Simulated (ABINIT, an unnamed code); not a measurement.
# SnAs (Fm-3m): phonons and their coupling to the electrons, part 5 of 6

Aim: phonons of metallic SnAs (Fm-3m) and how strongly they couple to the electrons.

ABINIT 10.8.3; DFT PBE, scalar-relativistic, plane waves, PseudoDojo norm-conserving pseudopotentials.

So far, electron-phonon coupling constant: step 10 (electron-phonon sums) 0.521. Also logarithmic mean frequency weighted by the coupling (K): step 10 143. The relaxed cell has a = 5.812 Å (conventional setting).

The database entry behind the starting cell differs from later determinations by our own check (an axis about 0.7 % short against later determinations), so it need not match the best structure at ambient conditions.

**11. Electron-phonon sums**

The same sum with Gaussians of 0.14 eV shows how far λ hangs on the way of summing.

eph.abi reads:

```
# electron-phonon driver
optdriver 7
eph_task 1
getwfk_filepath "nscfo_WFK"
getddb_filepath "all_DDB"
getdvdb_filepath "all_DVDB"
ddb_ngqpt 4 4 4
eph_intmeth 1
eph_fsmear 0.005
eph_fsewin 0.15
symdynmat 0
dipdip 0
dipquad 0
quadquad 0
ph_ngqpt 12 12 12
ph_nqshift 1
ph_qshift 0.0 0.0 0.0
ph_intmeth 1
ph_smear 3.0 meV
ph_ndivsm 8
ph_nqpath 3
ph_qpath 
    0.0 0.0 0.0
    0.5 0.0 0.5
    0.625 0.25 0.625
prtphdos 0

# basis, mesh and filling
ecut 38.0
ngkpt 16 16 16
nshiftk 1
shiftk 0.0 0.0 0.0
istwfk *1
occopt 7
tsmear 0.01
nband 22
nstep 100
diemac 1000000.0
prtebands 0
prtgsr 0

# cell and atoms
acell 3*1.0 Angstrom
rprim 
    0.0 2.906180371 2.906180371
    2.906180371 0.0 2.906180371
    2.906180371 2.906180371 0.0
ntypat 2
znucl 50 33
natom 2
typat 1 2
xred 
    0.0 0.0 0.0
    0.5 0.5 0.5
pp_dirpath "./pseudo"
pseudos "Sn.upf, As.upf"
```

Run with:

```sh
OMP_NUM_THREADS=1 mpirun -n 16 abinit eph.abi > eph.log
```

eph.abo, the main output file:

```text
[banners, grids, parts of the stress and lines that vanish by symmetry left out]
- input  file    -> eph.abi
- output file    -> eph.abo
- root for input  files -> ephi
- root for output files -> epho

 Symmetries : space group Fm -3 m (#225); Bravais cF (face-center cubic)
================================================================================
 Values of the parameters that define the memory need of the present run
     intxc =       0    ionmov =       0      iscf =       7    lmnmax =       6
     lnmax =       6     mgfft =      45  mpssoang =       3    mqgrid =    3001
     natom =       2  nloc_mem =       1    nspden =       1   nspinor =       1
    nsppol =       1      nsym =      48    n1xccc =    2501    ntypat =       2
    occopt =       7   xclevel =       2
-    mband =          22        mffmem =           1         mkmem =          10
       mpw =        3729          nfft =       91125          nkpt =         145
================================================================================
================================================================================

--------------------------------------------------------------------------------
------------- Echo of variables that govern the present computation ------------
--------------------------------------------------------------------------------
-
- outvars: echo of selected default values
-   iomode0 =  0 , fftalg0 =312 , wfoptalg0 =  0
-
- outvars: echo of global parameters not present in the input file
-  max_nthreads =    1
-
 -outvars: echo values of preprocessed input variables --------
            acell      1.8897261259E+00  1.8897261259E+00  1.8897261259E+00 Bohr
              amu      1.18710000E+02  7.49215900E+01
        ddb_ngqpt        4    4    4
           dipdip           0
          dipquad           0
             ecut      3.80000000E+01 Hartree
       eph_fsewin      1.50000000E-01 Hartree
       eph_fsmear      5.00000000E-03 Hartree
      eph_intmeth           1
-          fftalg         312
           istwfk        1    0    0    0    0    0    0    0    1    0
                         0    0    0    0    0    0    0    0    0    0
                         0    0    0    0    0    0    0    0    0    0
                         0    0    0    0    0    0    0    0    0    0
                         0    0    0    0    0    0    0    0    0    0
                       outvar_i_n : Printing only first  50 k-points.
              ixc     -101130
              kpt      0.00000000E+00  0.00000000E+00  0.00000000E+00
                       6.25000000E-02  0.00000000E+00  0.00000000E+00
                       1.25000000E-01  0.00000000E+00  0.00000000E+00
                       1.87500000E-01  0.00000000E+00  0.00000000E+00
                       [...]
                       outvar_i_n : Printing only first  50 k-points.
         kptrlatt       16    0    0      0   16    0      0    0   16
          kptrlen      1.24267171E+02
P           mkmem          10
            natom           2
            nband          22
            ngfft          45      45      45
             nkpt         145
            nstep         100
             nsym          48
           ntypat           2
              occ      2.000000  2.000000  2.000000  2.000000  2.000000  2.000000
                       2.000000  2.000000  2.000000  2.000000  2.000000  2.000000
                       2.000000  2.000000  1.000000  0.000000  0.000000  0.000000
                       0.000000  0.000000  0.000000  0.000000
                       [...]
                       prtocc : prtvol=0, do not print more k-points.
           occopt           7
        optdriver           7
       ph_intmeth        1
        ph_ndivsm           8
         ph_ngqpt       12   12   12
        ph_nqpath           3
         ph_smear      1.10247967E-04 Hartree
        prtebands           0
           prtgsr           0
         prtphdos           0
         quadquad           0
            rprim      0.0000000000E+00  2.9061803710E+00  2.9061803710E+00
                       2.9061803710E+00  0.0000000000E+00  2.9061803710E+00
                       2.9061803710E+00  2.9061803710E+00  0.0000000000E+00
          spgroup         225
        symdynmat        0
           symrel      1  0  0   0  1  0   0  0  1      -1  0  0   0 -1  0   0  0 -1
                       0 -1  1   0 -1  0   1 -1  0       0  1 -1   0  1  0  -1  1  0
                      -1  0  0  -1  0  1  -1  1  0       1  0  0   1  0 -1   1 -1  0
                       0  1 -1   1  0 -1   0  0 -1       0 -1  1  -1  0  1   0  0  1
                       [...]
            typat      1  2
              wtk        0.00024    0.00195    0.00195    0.00195    0.00195    0.00195
                         0.00195    0.00195    0.00098    0.00146    0.00586    0.00586
                         0.00586    0.00586    0.00586    0.00586    0.00586    0.00586
                         0.00586    0.00586    0.00586    0.00586    0.00586    0.00293
                       [...]
                       outvars : Printing only first  50 k-points.
           xangst      0.0000000000E+00  0.0000000000E+00  0.0000000000E+00
                       2.9061803710E+00  2.9061803710E+00  2.9061803710E+00
            xcart      0.0000000000E+00  0.0000000000E+00  0.0000000000E+00
                       5.4918849737E+00  5.4918849737E+00  5.4918849737E+00
             xred      0.0000000000E+00  0.0000000000E+00  0.0000000000E+00
                       5.0000000000E-01  5.0000000000E-01  5.0000000000E-01
            znucl       50.00000   33.00000

================================================================================

 chkinp: Checking input parameters for consistency.

================================================================================
== DATASET  1 ==================================================================
-   mpi_nproc: 16, omp_nthreads: 1 (-1 if OMP is not activated)

--- !DatasetInfo
iteration_state: {dtset: 1, }
dimensions: {natom: 2, nkpt: 145, mband: 22, nsppol: 1, nspinor: 1, nspden: 1, mpw: 3729, }
cutoff_energies: {ecut:  38.0, pawecutdg:  -1.0, }
electrons: {nelect:   2.90000000E+01, charge:   0.00000000E+00, occopt:   7.00000000E+00, tsmear:   1.00000000E-02, }
meta: {optdriver: 7, eph_task: 1, }
...

 mkfilename: getwfk from: nscfo_WFK

 mkfilename: getddb from: all_DDB

 mkfilename: getdvdb from: all_DVDB

- Reading GS states from WFK file: nscfo_WFK
- Reading DDB from file: all_DDB
- Reading DVDB from file: all_DVDB

  ==== Info on the Cryst% object ====
 Real(R)+Recip(G) space primitive vectors, cartesian coordinates (Bohr,Bohr^-1):
 R(1)=  0.0000000  5.4918850  5.4918850  G(1)= -0.0910434  0.0910434  0.0910434
 R(2)=  5.4918850  0.0000000  5.4918850  G(2)=  0.0910434 -0.0910434  0.0910434
 R(3)=  5.4918850  5.4918850  0.0000000  G(3)=  0.0910434  0.0910434 -0.0910434
 Unit cell volume ucvol=  3.3127929E+02 bohr^3
 Angles (23,13,12)=  6.00000000E+01  6.00000000E+01  6.00000000E+01 degrees
 Time-reversal symmetry is present
 Reduced atomic positions [iatom, xred, symbol]:
    1)    0.0000000  0.0000000  0.0000000  Sn
    2)    0.5000000  0.5000000  0.5000000  As

 DDB file with 8 blocks has been read.
- Cannot find dielectric tensor and Born effective charges in DDB file: all_DDB
 Values initialized with zeros.
- Cannot find quadrupole tensor in DDB file: all_DDB
 Values initialized with zeros.
       Homogeneous q point set in the B.Z.
 Grid q points  :       64
  1)   0.00000000E+00  0.00000000E+00  0.00000000E+00
  2)   2.50000000E-01  0.00000000E+00  0.00000000E+00
  3)   5.00000000E-01  0.00000000E+00  0.00000000E+00
  4)  -2.50000000E-01  0.00000000E+00  0.00000000E+00
  5)   0.00000000E+00  2.50000000E-01  0.00000000E+00
  6)   2.50000000E-01  2.50000000E-01  0.00000000E+00
  7)   5.00000000E-01  2.50000000E-01  0.00000000E+00
  8)  -2.50000000E-01  2.50000000E-01  0.00000000E+00
  9)   0.00000000E+00  5.00000000E-01  0.00000000E+00
 10)   2.50000000E-01  5.00000000E-01  0.00000000E+00
 11)   5.00000000E-01  5.00000000E-01  0.00000000E+00
 12)  -2.50000000E-01  5.00000000E-01  0.00000000E+00
 13)   0.00000000E+00 -2.50000000E-01  0.00000000E+00
 14)   2.50000000E-01 -2.50000000E-01  0.00000000E+00
[...]
58)   2.50000000E-01  5.00000000E-01 -2.50000000E-01
 59)   5.00000000E-01  5.00000000E-01 -2.50000000E-01
 60)  -2.50000000E-01  5.00000000E-01 -2.50000000E-01
 61)   0.00000000E+00 -2.50000000E-01 -2.50000000E-01
 62)   2.50000000E-01 -2.50000000E-01 -2.50000000E-01
 63)   5.00000000E-01 -2.50000000E-01 -2.50000000E-01
 64)  -2.50000000E-01 -2.50000000E-01 -2.50000000E-01

 The interatomic forces have been obtained

--- Pseudopotential description ------------------------------------------------
- pspini: atom type   1  psp file is ./pseudo/Sn.upf

- pspini: atom type   2  psp file is ./pseudo/As.upf

   1.78523737E+03                                ecore*ucvol(ha*bohr**3)
--------------------------------------------------------------------------------

 Linear tetrahedron method.
 Mesh step:  10.0 (meV) with npts: 5444
 From emin: -32.9 to emax:  21.5 (eV)
 Number of k-points in the IBZ: 145
 Fermi level:   5.60125727E+00 (eV)
 Total electron DOS at Fermi level in states/eV:   7.91913070E-01
 Total number of electrons at eF:   29.0

- Writing electron DOS to file: epho_EDOS

 ==== Fermi surface info ====
 FS integration done with gaussian method and broadening:  0.1 (meV)
 Total number of k-points in the full mesh: 4096
 For spin: 1
    Number of BZ k-points close to the Fermi surface: 4096 [100.0 %]
    Maximum number of bands crossing the Fermi level: 7
    min band: 12
    Max band: 18

 q-point =    0.000000E+00    0.000000E+00    0.000000E+00
 Mode number    Frequency (Ha)  Linewidth (Ha)  Lambda(q,n)
    1        0.000000E+00    0.000000E+00    0.000000E+00
    2        0.000000E+00    0.000000E+00    0.000000E+00
    3        0.000000E+00    0.000000E+00    0.000000E+00
    4        3.397116E-04    4.720919E-14    6.042655E-09
    5        3.397116E-04    4.799216E-14    6.142873E-09
    6        3.397116E-04    4.689466E-14    6.002396E-09

 q-point =    2.500000E-01    0.000000E+00    0.000000E+00
 Mode number    Frequency (Ha)  Linewidth (Ha)  Lambda(q,n)
    1        2.876139E-04    1.853142E-07    3.309107E-02
    2        2.876139E-04    1.853148E-07    3.309119E-02
    3        3.774773E-04    2.695679E-06    2.794527E-01
    4        4.633290E-04    3.617021E-06    2.488823E-01
    5        4.633290E-04    3.617029E-06    2.488828E-01
    6        4.943842E-04    6.404435E-06    3.870558E-01

 q-point =    5.000000E-01    0.000000E+00    0.000000E+00
 Mode number    Frequency (Ha)  Linewidth (Ha)  Lambda(q,n)
    1        4.475531E-04    2.627010E-07    1.937290E-02
[...]
q-point =    2.500000E-01    2.500000E-01    0.000000E+00
 Mode number    Frequency (Ha)  Linewidth (Ha)  Lambda(q,n)
[...]
q-point =    5.000000E-01    2.500000E-01    0.000000E+00
 Mode number    Frequency (Ha)  Linewidth (Ha)  Lambda(q,n)
[...]
q-point =   -2.500000E-01    2.500000E-01    0.000000E+00
 Mode number    Frequency (Ha)  Linewidth (Ha)  Lambda(q,n)
[...]
q-point =    5.000000E-01    5.000000E-01    0.000000E+00
 Mode number    Frequency (Ha)  Linewidth (Ha)  Lambda(q,n)
[...]
6        6.258415E-04    2.013295E-06    7.592775E-02

 q-point =   -2.500000E-01    5.000000E-01    2.500000E-01
 Mode number    Frequency (Ha)  Linewidth (Ha)  Lambda(q,n)
    1        2.474517E-04    2.118369E-07    5.110254E-02
    2        2.474517E-04    2.118417E-07    5.110371E-02
    3        4.565061E-04    1.023168E-06    7.252299E-02
    4        5.416286E-04    2.713362E-06    1.366238E-01
    5        5.434420E-04    4.368931E-06    2.185197E-01
    6        5.434420E-04    4.368974E-06    2.185219E-01

 lambda=   0.7562

== END DATASET(S) ==============================================================
================================================================================

 -outvars: echo values of variables after computation
            acell      1.8897261259E+00  1.8897261259E+00  1.8897261259E+00 Bohr
           etotal      0.0000000000E+00
            fcart      0.0000000000E+00  0.0000000000E+00  0.0000000000E+00
           strten      0.0000000000E+00  0.0000000000E+00  0.0000000000E+00
================================================================================
```

Hardware: 16 MPI ranks of Arm Neoverse V2, shared host.

This step gave:

```yaml
electron_phonon_coupling_constant: 0.7562
logarithmic_mean_frequency_weighted_by_the_coupling: 138.2 K
```

Couplings of single modes at the solved wavevectors; frequencies and widths converted from Hartree. Mode couplings, the first 40 of 45 rows:

```
 q (fractions)  mode  frequency (cm⁻¹)  lambda  linewidth (GHz)
         0 0 0     4              74.6       0                0
         0 0 0     5              74.6       0                0
         0 0 0     6              74.6       0                0
      0.25 0 0     1              63.1  0.0331             1.22
      0.25 0 0     2              63.1  0.0331             1.22
      0.25 0 0     3              82.8  0.2795            17.74
      0.25 0 0     4             101.7  0.2489             23.8
      0.25 0 0     5             101.7  0.2489             23.8
      0.25 0 0     6             108.5  0.3871            42.14
       0.5 0 0     1              98.2  0.0194             1.73
       0.5 0 0     2              98.2  0.0194             1.73
       0.5 0 0     3             120.2  0.0497             6.64
       0.5 0 0     4             120.2  0.0497             6.64
       0.5 0 0     5             131.4  0.1073            17.12
       0.5 0 0     6               141   0.053             9.74
   0.25 0.25 0     1              37.8  0.0106             0.14
   0.25 0.25 0     2              37.8  0.0106             0.14
   0.25 0.25 0     3              71.8   0.655            31.26
   0.25 0.25 0     4              71.8   0.655            31.26
   0.25 0.25 0     5             103.6   0.103            10.21
   0.25 0.25 0     6               137  0.0687            11.92
    0.5 0.25 0     1              68.9   0.085             3.73
    0.5 0.25 0     2              73.5  0.1077             5.38
    0.5 0.25 0     3                95    0.06                5
    0.5 0.25 0     4             120.7  0.0919            12.38
    0.5 0.25 0     5             120.7  0.1309            17.65
    0.5 0.25 0     6             130.1   0.133             20.8
  -0.25 0.25 0     1              52.5   0.022             0.56
  -0.25 0.25 0     2              92.7  0.0513             4.08
  -0.25 0.25 0     3             108.6  0.2547            27.78
  -0.25 0.25 0     4             117.6  0.1132            14.46
  -0.25 0.25 0     5             126.9  0.0484             7.21
  -0.25 0.25 0     6             130.9  0.0859            13.62
     0.5 0.5 0     1              39.3  0.0377             0.54
     0.5 0.5 0     2              39.3  0.0377             0.54
     0.5 0.5 0     3              56.6  0.1149             3.41
     0.5 0.5 0     4              96.4  0.2574             22.1
     0.5 0.5 0     5              96.4  0.2574             22.1
     0.5 0.5 0     6             137.4  0.0759            13.25
-0.25 0.5 0.25     1              54.3  0.0511             1.39
```

The run also writes an interpolated α²F; it is smeared by 3 meV, which distorts soft spectra, and is not used here.

λ sums to 0.76 on the q mesh, where the acoustic modes at Γ count as zero, against 0.52 by tetrahedra; the strongest single coupling, 0.66, is that of mode 3 at q = (0.25 0.25 0).

**12. Coupling on the Fermi surface**

The same sum with Gaussians of 0.27 eV shows how far λ hangs on the way of summing.

eph.abi: that of step 11 with these lines changed.

```diff
@@ -8,3 +8,3 @@
 eph_intmeth 1
-eph_fsmear 0.005
+eph_fsmear 0.01
 eph_fsewin 0.15
```

eph.abo, the main output file:

```text
[banners, grids, parts of the stress and lines that vanish by symmetry left out]
- input  file    -> eph.abi
- output file    -> eph.abo
- root for input  files -> ephi
[...]
Symmetries : space group Fm -3 m (#225); Bravais cF (face-center cubic)
[...]
mpw =        3729          nfft =       91125          nkpt =         145
[...]
== DATASET  1 ==================================================================
[...]
cutoff_energies: {ecut:  38.0, pawecutdg:  -1.0, }
[...]
Total number of k-points in the full mesh: 4096
[...]
lambda=   0.7535
[...]
fcart      0.0000000000E+00  0.0000000000E+00  0.0000000000E+00
           strten      0.0000000000E+00  0.0000000000E+00  0.0000000000E+00
================================================================================

[key lines of the parts left out:]
Fermi level:   5.60125727E+00 (eV)
```

Hardware: 16 MPI ranks.

Numbers from this step:

```yaml
electron_phonon_coupling_constant: 0.7535
logarithmic_mean_frequency_weighted_by_the_coupling: 139 K
```

Couplings of single modes at the solved wavevectors; frequencies and widths converted from Hartree. Mode couplings, the first 40 of 45 rows:

```
 q (fractions)  mode  frequency (cm⁻¹)  lambda  linewidth (GHz)
         0 0 0     4              74.6  0.0022             0.11
         0 0 0     5              74.6  0.0022             0.11
         0 0 0     6              74.6  0.0022             0.11
      0.25 0 0     1              63.1  0.0404             1.49
      0.25 0 0     2              63.1  0.0404             1.49
      0.25 0 0     3              82.8   0.248            15.74
      0.25 0 0     4             101.7  0.2681            25.64
      0.25 0 0     5             101.7  0.2681            25.64
      0.25 0 0     6             108.5  0.3489            37.98
       0.5 0 0     1              98.2  0.0245             2.19
       0.5 0 0     2              98.2  0.0245             2.19
       0.5 0 0     3             120.2  0.0735             9.81
       0.5 0 0     4             120.2  0.0735             9.81
       0.5 0 0     5             131.4  0.1165            18.59
       0.5 0 0     6               141  0.0435             7.99
   0.25 0.25 0     1              37.8  0.0227              0.3
   0.25 0.25 0     2              37.8  0.0227              0.3
   0.25 0.25 0     3              71.8   0.577            27.54
   0.25 0.25 0     4              71.8   0.577            27.54
   0.25 0.25 0     5             103.6  0.0787             7.81
   0.25 0.25 0     6               137   0.075            13.02
    0.5 0.25 0     1              68.9  0.0885             3.88
    0.5 0.25 0     2              73.5  0.1007             5.03
    0.5 0.25 0     3                95  0.0636             5.31
    0.5 0.25 0     4             120.7  0.1084             14.6
    0.5 0.25 0     5             120.7  0.1434            19.33
    0.5 0.25 0     6             130.1  0.1237            19.34
  -0.25 0.25 0     1              52.5  0.0295             0.75
  -0.25 0.25 0     2              92.7  0.0515              4.1
  -0.25 0.25 0     3             108.6    0.24            26.17
  -0.25 0.25 0     4             117.6   0.079             10.1
  -0.25 0.25 0     5             126.9  0.0568             8.45
  -0.25 0.25 0     6             130.9  0.0879            13.93
     0.5 0.5 0     1              39.3  0.0392             0.56
     0.5 0.5 0     2              39.3  0.0392             0.56
     0.5 0.5 0     3              56.6  0.0713             2.11
     0.5 0.5 0     4              96.4  0.3486            29.93
     0.5 0.5 0     5              96.4  0.3486            29.93
     0.5 0.5 0     6             137.4  0.1188            20.73
-0.25 0.5 0.25     1              54.3  0.0497             1.36
```

The run also writes an interpolated α²F; it is smeared by 3 meV, which distorts soft spectra, and is not used here.

λ sums to 0.75 on the q mesh, where the acoustic modes at Γ count as zero, against 0.52 by tetrahedra; the strongest single coupling, 0.58, is that of mode 3 at q = (0.25 0.25 0).

**13. The ways of summing compared**

On a dense enough mesh, tetrahedra and narrow Gaussians give the same coupling.

λ by way of summing:

| Fermi-surface sums | lambda (q mesh) | ω_log (K) |
| --- | --- | --- |
| tetrahedra | 0.5213 | 143.3 |
| Gaussian 0.005 Ha | 0.7562 | 138.2 |
| Gaussian 0.01 Ha | 0.7535 | 139 |

An estimate of Tc was made after this but is left out: it hangs exponentially on λ, which these sums or this cell don't settle.

On the q mesh λ spans 0.52 to 0.76, the two Gaussian sums agreeing with each other and not with the tetrahedra, so it is not settled.

(Continued in part 6 of 6.)

[Host names and launcher messages were left out of these logs when they were recorded.]

[Logs are printed without paths, hosts, clocks, repeated set-up lines and the standing remarks that a program may print on its own settings, such as how far it seeks lower states.]

[Hosts, paths, dates, database ids (printed as entryN), source tags and the programs' standing remarks are cut or masked in the printed files.]
